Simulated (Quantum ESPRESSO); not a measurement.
## How a distortion at fixed volume moves the moments of MnPd

Aim: follow moments and order energies of MnPd with a distortion at fixed volume.

Calculated with Quantum ESPRESSO 7.5; LDA; plane waves with GBRV 1.5 LDA potentials, no spin-orbit coupling.

This is a report of a sequence of runs, with most program output left out.

**1. Set-up**

It takes space group Pm-3m (No. 221, cubic). The conventional cell has a = 3.110 Å, b = 3.110 Å, c = 3.110 Å, α = 90.00°, β = 90.00°, γ = 90.00°. Nearest to Mn lie 8 Pd at 2.69 Å. Nearest to Pd lie 8 Mn at 2.69 Å. Farther neighbours are not listed.

The cell comes from Materials Project 2023-11-01, a database of computed structures, and need not be the stable phase.

The settings of this session are cheaper than careful work needs (see the inputs), so it shows what such settings give, not the properties of the crystal.

**2. Factor along z 0.92, ferro +**

Lengths along Cartesian z scale by the factor and those normal to it by its inverse root. Atoms keep their fractional places. Seeded atoms are those given a starting moment.

File pw.in:

```
&CONTROL
  calculation = 'scf'
  prefix = 'pwscf'
  outdir = './tmp'
  pseudo_dir = './pseudo'
  disk_io = 'nowf'
  tprnfor = .true.
  tstress = .true.
/
&SYSTEM
  ibrav = 0
  celldm(1) = 8
  nat = 2
  ntyp = 2
  ecutwfc = 40
  ecutrho = 280
  nbnd = 24
  occupations = 'smearing'
  smearing = 'fd'
  degauss = 0.00734986
  nspin = 2
  starting_magnetization(1) = 0.2333
  starting_magnetization(2) = 0
/
&ELECTRONS
  conv_thr = 4d-09
  electron_maxstep = 150
  mixing_beta = 0.3
  diagonalization = 'paro'
/
ATOMIC_SPECIES
Mn     54.9380 mn_lda_v1.5.uspp.F.UPF
Pd    106.4200 pd_lda_v1.4.uspp.F.UPF
CELL_PARAMETERS alat
   0.7659365985279    0.0000000000000    0.0000000000000
   0.0000000000000    0.7659365985279    0.0000000000000
   0.0000000000000    0.0000000000000    0.6758877306709
ATOMIC_POSITIONS crystal
Mn      0.0000000000    0.0000000000    0.0000000000
Pd      0.5000000000    0.5000000000    0.5000000000
K_POINTS automatic
4 4 4 0 0 0
```

On the command line:

```
> OMP_NUM_THREADS=1 mpirun -n 2 pw.x -nk 2 -in pw.in > pw.out
```

Elapsed: 10 s, on 2 MPI ranks of Arm Neoverse V2, shared host; peak memory 0.17 GiB.

Spin moment in the atom's sphere by atom:

```
atom  spin moment in the atom's sphere (μB)
 Mn1                                   3.81
 Pd2                                   0.34
```

This step gave:

| Item | Value |
| --- | --- |
| smearing term TS | 0.03925 eV |
| pressure | -10.90 GPa |
| magnetization | 4.299 μB |
| absolute magnetization | 4.337 μB |
| final state | ferromagnetic |

**3. Factor along z 0.92, antiferro q=(0,0,1/2) +-**

The wavevector q is in fractions of the reciprocal vectors of the crystal's primitive cell, as the cells of these inputs are built from it; moments change sign between cells as cos(2π q·R).

File pw.in:

```
&CONTROL
  calculation = 'scf'
  prefix = 'pwscf'
  outdir = './tmp'
  pseudo_dir = './pseudo'
  disk_io = 'nowf'
  tprnfor = .true.
  tstress = .true.
/
&SYSTEM
  ibrav = 0
  celldm(1) = 8
  nat = 4
  ntyp = 3
  ecutwfc = 40
  ecutrho = 280
  nbnd = 41
  occupations = 'smearing'
  smearing = 'fd'
  degauss = 0.00734986
  nspin = 2
  starting_magnetization(1) = 0.2333
  starting_magnetization(2) = -0.2333
  starting_magnetization(3) = 0
/
&ELECTRONS
  conv_thr = 8d-09
  electron_maxstep = 150
  mixing_beta = 0.3
  diagonalization = 'paro'
/
ATOMIC_SPECIES
Mn1    54.9380 mn_lda_v1.5.uspp.F.UPF
Mn2    54.9380 mn_lda_v1.5.uspp.F.UPF
Pd    106.4200 pd_lda_v1.4.uspp.F.UPF
CELL_PARAMETERS alat
   0.7659365985279    0.0000000000000    0.0000000000000
   0.0000000000000    0.7659365985279    0.0000000000000
   0.0000000000000    0.0000000000000    1.3517754613419
ATOMIC_POSITIONS crystal
Mn1     0.0000000000    0.0000000000    0.0000000000
Mn2     0.0000000000    0.0000000000    0.5000000000
Pd      0.5000000000    0.5000000000    0.2500000000
Pd      0.5000000000    0.5000000000    0.7500000000
K_POINTS automatic
4 4 2 0 0 0
```

Run time: 31 s. Hardware: 2 MPI ranks; peak memory 0.25 GiB; 62 s of CPU time.

Spin moment in the atom's sphere by atom:

```
atom  spin moment in the atom's sphere (μB)
 Mn1                                   3.72
 Mn2                                  -3.72
 Pd3                                   0.00
 Pd4                                   0.00
```

This step gave:

- smearing term TS: 0.08799 eV
- pressure: -13.37 GPa
- magnetization: 0 μB
- absolute magnetization: 7.936 μB
- final state: antiferromagnetic

**4. Factor along z 0.92, no spin polarisation**

File pw.in:

```
&CONTROL
  calculation = 'scf'
  prefix = 'pwscf'
  outdir = './tmp'
  pseudo_dir = './pseudo'
  disk_io = 'nowf'
  tprnfor = .true.
  tstress = .true.
/
&SYSTEM
  ibrav = 0
  celldm(1) = 8
  nat = 2
  ntyp = 2
  ecutwfc = 40
  ecutrho = 280
  nbnd = 23
  occupations = 'smearing'
  smearing = 'fd'
  degauss = 0.00734986
/
&ELECTRONS
  conv_thr = 4d-09
  electron_maxstep = 150
  mixing_beta = 0.3
  diagonalization = 'paro'
/
ATOMIC_SPECIES
Mn     54.9380 mn_lda_v1.5.uspp.F.UPF
Pd    106.4200 pd_lda_v1.4.uspp.F.UPF
CELL_PARAMETERS alat
   0.7659365985279    0.0000000000000    0.0000000000000
   0.0000000000000    0.7659365985279    0.0000000000000
   0.0000000000000    0.0000000000000    0.6758877306709
ATOMIC_POSITIONS crystal
Mn      0.0000000000    0.0000000000    0.0000000000
Pd      0.5000000000    0.5000000000    0.5000000000
K_POINTS automatic
4 4 4 0 0 0
```

Run time: 6 s. Hardware: 2 MPI ranks; peak memory 0.16 GiB.

Read from the output:

```yaml
smearing_term_ts: 0.1890 eV
pressure: -29.60 GPa
final_state: non-magnetic (no spin polarisation)
```

**5. Factor along z 1.08, ferro +**

pw.in, as its differences from that of step 4:

```diff
@@ -16,3 +16,3 @@
   ecutrho = 280
-  nbnd = 23
+  nbnd = 24
   occupations = 'smearing'
@@ -20,2 +20,5 @@
   degauss = 0.00734986
+  nspin = 2
+  starting_magnetization(1) = 0.2333
+  starting_magnetization(2) = 0
 /
@@ -31,5 +34,5 @@
 CELL_PARAMETERS alat
-   0.7659365985279    0.0000000000000    0.0000000000000
-   0.0000000000000    0.7659365985279    0.0000000000000
-   0.0000000000000    0.0000000000000    0.6758877306709
+   0.7069274696474    0.0000000000000    0.0000000000000
+   0.0000000000000    0.7069274696474    0.0000000000000
+   0.0000000000000    0.0000000000000    0.7934334229615
 ATOMIC_POSITIONS crystal
```

Run time: 10 s. Hardware: 2 MPI ranks; peak memory 0.17 GiB; 20 s of CPU time.

Read from the output:

```yaml
smearing_term_ts: 0.04714 eV
pressure: -11.24 GPa
magnetization: 4.393 μB
absolute_magnetization: 4.421 μB
final_state: ferromagnetic
largest_moment: 3.837 μB
```

**6. An input with a fault**

One input was spoiled on purpose, to see how the program answers.

pw.in, as its differences from that of step 5:

```diff
@@ -11,3 +11,2 @@
   ibrav = 0
-  celldm(1) = 8
   nat = 2
@@ -26,3 +25,3 @@
   conv_thr = 4d-09
-  electron_maxstep = 150
+  electron_maxstep = 100
   mixing_beta = 0.3
@@ -33,6 +32,6 @@
 Pd    106.4200 pd_lda_v1.4.uspp.F.UPF
-CELL_PARAMETERS alat
-   0.7069274696474    0.0000000000000    0.0000000000000
-   0.0000000000000    0.7069274696474    0.0000000000000
-   0.0000000000000    0.0000000000000    0.7934334229615
+CELL_PARAMETERS angstrom
+   3.1101250800    0.0000000000    0.0000000000
+   0.0000000000    3.1101250800    0.0000000000
+   0.0000000000    0.0000000000    3.1101250800
 ATOMIC_POSITIONS crystal
@@ -42 +41,3 @@
 4 4 4 0 0 0
+HUBBARD {ortho-atomic}
+U Mn-6f 5.0
```

Run time: 0.88 s. Hardware: 2 MPI ranks; peak memory 0.05 GiB.

The input was rejected at the start.

The program's message: “determine_hubbard_occ (1): Mismatch between the requested and available manifolds”

The fault put into the input: a U on a shell that the file lacks.

**7. The series**

The runs not shown differ from these in the moved quantity alone.

States, by row:

```
tetragonal        ferro +  antiferro q=(0,0,1/2) +-  no spin polarisation
      0.92  ferromagnetic         antiferromagnetic          non-magnetic
      0.96  ferromagnetic         antiferromagnetic          non-magnetic
         1  ferromagnetic         antiferromagnetic          non-magnetic
      1.04  ferromagnetic         antiferromagnetic          non-magnetic
      1.08  ferromagnetic         antiferromagnetic          non-magnetic
```

The largest site moment by tetragonal:

```
tetragonal (factor)  ferro + (μB)  antiferro q=(0,0,1/2) +- (μB)
             0.9200          3.81                           3.72
             0.9600          3.81                           3.74
             1.0000          3.80                           3.76
             1.0400          3.82                           3.78
             1.0800          3.84                           3.79
```

Energy less that of the parallel start against tetragonal; values in meV a seeded atom:

```
tetragonal (factor)  antiferro q=(0,0,1/2) +-  no spin polarisation
             0.9200                      -118                  1132
             0.9600                     -88.9                  1141
             1.0000                     -39.5                  1129
             1.0400                      9.85                  1128
             1.0800                      35.1                  1103
```

Energy over the lowest against tetragonal; values in meV an atom:

```
tetragonal (factor)  ferro +  antiferro q=(0,0,1/2) +-  no spin polarisation
             0.9200     59.0                         0                   625
             0.9600     80.9                      36.5                   651
             1.0000     97.9                      78.2                   663
             1.0400     85.6                      90.5                   650
             1.0800     69.6                      87.2                   621
```

**8. Outcome**

```json
{
 "moment, parallel start": "3.80 to 3.84 μB",
 "states met from these starts": "antiferromagnetic and ferromagnetic"
}
```

What this shows: The moment of the parallel start goes from 3.81 μB at 0.92 to 3.84 μB at 1.08, by way of 3.80 μB. The net moment of the cell goes from 4.30 to 4.39 μB. The radius of the spheres follows the nearest distance, so part of the change of the site moments is the spheres'. The largest moment of the start antiferro q=(0,0,1/2) +- lies between 3.72 and 3.79 μB. The start antiferro q=(0,0,1/2) +- crosses the parallel one in energy within the series: it lies lower at 0.92, 0.96 and 1. Energies are free energies at an electronic temperature of 1160 K, which lowers moments and differences where the moments are itinerant.

[Logs and program files are shortened in this print: banners, set-up blocks, solver, clock and traceback lines can be left out without a mark of their own.]

[Logs are printed without paths, hosts, clocks, repeated set-up lines and the standing remarks that a program may print on its own settings, such as how far it seeks lower states.]

[Hosts, paths, dates, database ids (printed as entryN), source tags and the programs' standing remarks are cut or masked in the printed files.]

[Where a cell is said to come from a database of computed structures, the database is the Materials Project.]
